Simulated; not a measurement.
**Preparing FeClO (Pmmn) as a host crystal**

Before any defect goes in: FeClO (Pmmn) at rest, and how it screens a charge.

Main program and level: unnamed code; plane-wave PAW DFT, PBEsol+U; relaxation of the host's cell and atoms, in the first sound run; inputs show where later runs differ.

Most raw output is cut from this account.

## (1) Set-up

The structure is orthorhombic, space group Pmmn (No. 59). The conventional cell has a = 3.277 Å, b = 3.848 Å, c = 8.178 Å, α = 90.00°, β = 90.00°, γ = 90.00°. Nearest to Fe lie 4 O at 1.99 to 2.08 Å and 2 Cl at 2.38 Å. Nearest to Cl lie 2 Fe at 2.38 Å. Nearest to O lie 4 Fe at 1.99 to 2.08 Å. Farther neighbours and most contacts between anions are not listed.

## (2) Host cell relaxation

Lattice and positions are set free, within the symmetry that the program keeps.

cell/input.yaml

```yaml
crystal:
  lattice:
    - [3.2769045, 0.0, 0.0]
    - [0.0, 3.8481086, 0.0]
    - [0.0, 0.0, 8.1780163]
  atoms:
    - { symbol: Fe, position: [0.5, 0.0, 0.10924739], spin: 5.0 }
    - { symbol: Fe, position: [0.0, 0.5, 0.89075261], spin: 5.0 }
    - { symbol: Cl, position: [0.0, 0.0, 0.31957286] }
    - { symbol: Cl, position: [0.5, 0.5, 0.68042714] }
    - { symbol: O, position: [0.0, 0.0, 0.95295788] }
    - { symbol: O, position: [0.5, 0.5, 0.04704212] }
magnetization:
  spin_polarized: true
  initial_magnetization: 10
  spin_locking: { lock_magnetization: hard }
basis:
  ecutwfc: 420
  xc_grid: 2
hamiltonian:
  xc: pbesol
  hubbard: { sites: [{ species: Fe, l: d, u_eff: 4.0 }] }
kpoints:
  mp_grid: { grid: [8, 7, 4] }
scf:
  occupations: { method: fixed }
  max_iter: 100
relax:
  f_tol: 0.005
  max_steps: 60
  cell: {}
output:
  forces: true
  stress: true
checkpoint:
  write: "../cell.run"
  compress: false
  write_wavefunctions: false
  write_every: 100000
```

The run is started by

```sh
dft run input.yaml --threads 8 --pin off --max-ram 15073MiB --backend cpu --events-out ev --progress --plain --runs-dir out
```

The job ended after 70 s (8 threads of Arm Neoverse N1, shared host; peak memory 0.92 GiB; 8.6 min of CPU time).

Relaxation path:

| step | energy less that of the first step (eV) | largest force component (eV/Å) | pressure (GPa) | volume (Å³) |
| --- | --- | --- | --- | --- |
| 1 | 0.0000 | 0.0696 | 0.61 | 103.12 |
| 2 | -0.0004 | 0.0305 | 0.23 | 104.00 |
| 3 | -0.0001 | 0.0221 | -0.06 | 104.69 |
| 4 | -0.0002 | 0.0040 | 0.02 | 104.76 |
| 5 | -0.0032 | 0.0039 | 0.06 | 104.76 |
| 6 | -0.0026 | 0.0041 | 0.00 | 105.23 |
| 7 | -0.0021 | 0.0029 | -0.01 | 105.56 |
| 8* | -0.0034 | 0.0027 | 0.00 | 105.56 |

Relaxation steps marked * repeat the geometry before them on a plane-wave basis chosen anew for their cell, so energy and pressure can jump there. The log counts 2 steps on a newly chosen plane-wave basis, not all of them marked here; energy and pressure can jump at such steps.

The run keeps the 8 symmetry operations that it works with, so distortions that break them were not tested.

| conventional cell, symmetrised | before | after | change |
| --- | --- | --- | --- |
| a (Å) | 3.277 | 3.277 | +0.0 % |
| b (Å) | 3.848 | 3.871 | +0.6 % |
| c (Å) | 8.178 | 8.321 | +1.7 % |
| volume (Å³/atom) | 17.19 | 17.59 | +2.4 % |

The atoms that moved most (Å, as changes of fractional coordinates times the final cell):

| atom | dx | dy | dz | length |
| --- | --- | --- | --- | --- |
| Cl3 | 0.000 | 0.000 | -0.045 | 0.045 |
| Cl4 | 0.000 | 0.000 | 0.045 | 0.045 |
| Fe2 | 0.000 | 0.000 | 0.016 | 0.016 |
| Fe1 | 0.000 | 0.000 | -0.016 | 0.016 |
| O5 | 0.000 | 0.000 | 0.013 | 0.013 |
| O6 | 0.000 | 0.000 | -0.013 | 0.013 |

The relaxed structure:

```xyz
6
Lattice="3.2771 0.0000 0.0000 0.0000 3.8711 0.0000 0.0000 0.0000 8.3211" Properties=species:S:1:pos:R:3 pbc="T T T"
Fe    1.6386    0.0000    0.8933
Fe    0.0000    1.9356    7.4278
Cl    0.0000    0.0000    2.6146
Cl    1.6386    1.9356    5.7064
O     0.0000    0.0000    7.9422
O     1.6386    1.9356    0.3789
```

Numbers from this step:

```
total moment                          : 10.00 μB
integral of the absolute spin density : 10.00 μB
site moments                          : 3.880, 3.880, 0.2065, 0.2065, 0.4190, 0.4190 μB
spin contamination                    : 0.007918
pressure                              : 0.002900 GPa
```

Site moment by atom:

| atom | site moment (μB) |
| --- | --- |
| Fe1 | 3.88 |
| Fe2 | 3.88 |
| Cl3 | 0.21 |
| Cl4 | 0.21 |
| O5 | 0.42 |
| O6 | 0.42 |

The relaxation ends with a largest force component of 0.0027 eV/Å and a pressure of 0.00 GPa.

## (3) Dielectric tensors of the host

The response to a uniform electric field gives the electronic dielectric tensor.

This step: plane-wave PAW DFPT, PBEsol+U; dielectric tensors, Born charges and zone-centre modes of the host.

eps/input.yaml

```yaml
crystal:
  lattice:
    - [3.2771192564, 0.0, 0.0]
    - [0.0, 3.8711070559, 0.0]
    - [0.0, 0.0, 8.3210606395]
  atoms:
    - { symbol: Fe, position: [0.5, 0.0, 0.107355102], spin: 5.0 }
    - { symbol: Fe, position: [0.0, 0.5, 0.892644898], spin: 5.0 }
    - { symbol: Cl, position: [0.0, 0.0, 0.3142183928] }
    - { symbol: Cl, position: [0.5, 0.5, 0.6857816072] }
    - { symbol: O, position: [0.0, 0.0, 0.9544648467] }
    - { symbol: O, position: [0.5, 0.5, 0.0455351533] }
magnetization:
  spin_polarized: true
  initial_magnetization: 10
  spin_locking: { lock_magnetization: hard }
basis:
  ecutwfc: 420
hamiltonian:
  xc: pbesol
  hubbard: { sites: [{ species: Fe, l: d, u_eff: 4.0 }] }
kpoints:
  mp_grid: { grid: [7, 6, 3] }
scf:
  occupations: { method: fixed }
  max_iter: 100
phonons:
  method: dfpt
  dielectric: true
  rigid_motions: translations
```

The job ended after 3.8 min (8 threads; peak memory 2.9 GiB).

Numbers from this step:

```
site moments       : 3.880, 3.880, 0.2064, 0.2064, 0.4190, 0.4190 μB
spin contamination : 0.007916
```

Electronic dielectric tensor:

```
5.82 0.00 0.00
0.00 4.46 0.00
0.00 0.00 3.57
```

Static dielectric tensor:

```
18.33  0.00  0.00
 0.00 10.76  0.00
 0.00  0.00  4.32
```

The principal values of the electronic dielectric tensor are 3.57, 4.46 and 5.82. The principal values of the static dielectric tensor are 4.32, 10.76 and 18.33.

## (4) Defect free supercell relaxed from displaced atoms

This step: plane-wave PAW DFT, PBEsol+U; relaxation of the defect-free supercell from random displacements, a test of the host's stability.

System of this step: FeClO (Pmmn). The cell holds 48 atoms: 16 Fe, 16 Cl and 16 O. Cell: a = 10.144 Å, b = 10.144 Å, c = 8.321 Å, α = 90.0°, β = 90.0°, γ = 80.5°.

pristine.rattled/input.yaml

```yaml
crystal:
  lattice:
    - [6.5542385128, 7.7422141118, 0.0]
    - [-6.5542385128, 7.7422141118, 0.0]
    - [0.0, 0.0, 8.3210606395]
  atoms:
    - { symbol: Fe, position: [0.125, 0.375, 0.107355102], spin: 5.0 }
    - { symbol: Fe, position: [0.375, 0.125, 0.107355102], spin: 5.0 }
    - { symbol: Fe, position: [0.125, 0.125, 0.892644898], spin: 5.0 }
    - { symbol: Fe, position: [0.375, 0.375, 0.892644898], spin: 5.0 }
    - { symbol: Cl, position: [0.0, 0.0, 0.3142183928] }
    - { symbol: Cl, position: [0.25, 0.25, 0.3142183928] }
    - { symbol: Cl, position: [0.0, 0.25, 0.6857816072] }
    - { symbol: Cl, position: [0.25, 0.0, 0.6857816072] }
[... 36 atom lines left out ...]
    - { symbol: O, position: [0.5, 0.5, 0.9544648467] }
    - { symbol: O, position: [0.75, 0.75, 0.9544648467] }
    - { symbol: O, position: [0.5, 0.75, 0.0455351533] }
    - { symbol: O, position: [0.75, 0.5, 0.0455351533] }
magnetization:
  spin_polarized: true
  initial_magnetization: 80
  spin_locking: { lock_magnetization: hard }
basis:
  ecutwfc: 420
  xc_grid: 2
hamiltonian:
  xc: pbesol
  hubbard: { sites: [{ species: Fe, l: d, u_eff: 4.0 }] }
kpoints:
  mp_grid: { grid: [1, 1, 1] }
scf:
  occupations: { method: fermi_dirac, width: 0.01 }
  max_iter: 100
  lower_state_search: "off"
output:
  forces: true
relax:
  f_tol: 0.015
  max_steps: 120
  random_displacement: { amplitude: 0.06, seed: 6903 }
checkpoint:
  write: "../pristine.rattled.run"
  compress: false
  write_wavefunctions: false
  write_every: 100000
```

Elapsed: 62 s, on 8 threads; peak memory 1.8 GiB.

Relaxation path:

| step | energy less that of the first step (eV) | largest force component (eV/Å) |
| --- | --- | --- |
| 1 | 0.0000 | 1.2938 |
| 2 | -0.6845 | 0.7088 |
| 3 | -0.9258 | 0.0265 |
| 4 | -0.9258 | 0.0262 |
| 5 | -0.9262 | 0.0011 |

This step gave:

```yaml
total_moment: 80 μB
integral_of_the_absolute_spin_density: 80.01 μB
spin_contamination: 0.06201
```

Site moment by element, in μB:

| element | atoms | mean | spread (r.m.s.) | least | largest |
| --- | --- | --- | --- | --- | --- |
| Fe | 16 | 3.88 | 0.00 | 3.88 | 3.88 |
| Cl | 16 | 0.21 | 0.00 | 0.21 | 0.21 |
| O | 16 | 0.42 | 0.00 | 0.42 | 0.42 |

The atoms farthest from the mean of their element:

| atom | x, y, z (Å) | site moment (μB) |
| --- | --- | --- |
| Fe28 | 3.28, 9.68, 7.43 | 3.88 |
| Fe26 | 4.92, 7.74, 0.89 | 3.88 |
| Fe2 | 1.64, 3.87, 0.89 | 3.88 |
| Fe14 | -1.63, 7.74, 0.89 | 3.88 |
| Fe37 | -1.63, 11.61, 0.89 | 3.88 |
| Fe4 | 0.00, 5.81, 7.43 | 3.88 |
| Fe15 | -3.27, 5.81, 7.43 | 3.88 |
| O22 | -3.27, 7.74, 7.94 | 0.42 |

The relaxation ends 19 meV an atom lower than the displaced start, with a largest force component of 0.0011 eV/Å.

## (5) Outcome

| Item | Value |
| --- | --- |
| primitive cell vectors, lengths | 3.277, 3.871, 8.321 Å |
| electronic dielectric constant | principal values (3.57, 4.46, 5.82) |
| static dielectric constant | principal values (4.32, 10.76, 18.33) |
| symmetric supercell less the displaced and relaxed one | 0.000 eV |

**Reading.** Step 4: The energy fell by 0.926 eV from the randomly displaced start; the atoms end within 0.005 Å of the sites as typed, once the mean shift is taken out. The displaced cell ends within 0.01 eV of the symmetric one, so no lower structure shows in this supercell. The k-mesh can miss the band edges, so this gap is an upper bound at this level. All at zero temperature.

[Logs are printed without paths, hosts, clocks, repeated set-up lines and the standing remarks that a program may print on its own settings, such as how far it seeks lower states.]

[Hosts, paths, dates, database ids (printed as entryN), source tags and the programs' standing remarks are cut or masked in the printed files.]

[Runs of the host that timed out are not shown.]

[For some hosts the program warned that the k-mesh of the response run may be too coarse for force constants and the static dielectric constant; such warnings are not always shown.]

[The program warned that the k-mesh of a response run behind this text may be too coarse: force constants, and the static dielectric constant and all else formed from them, are not shown converged.]
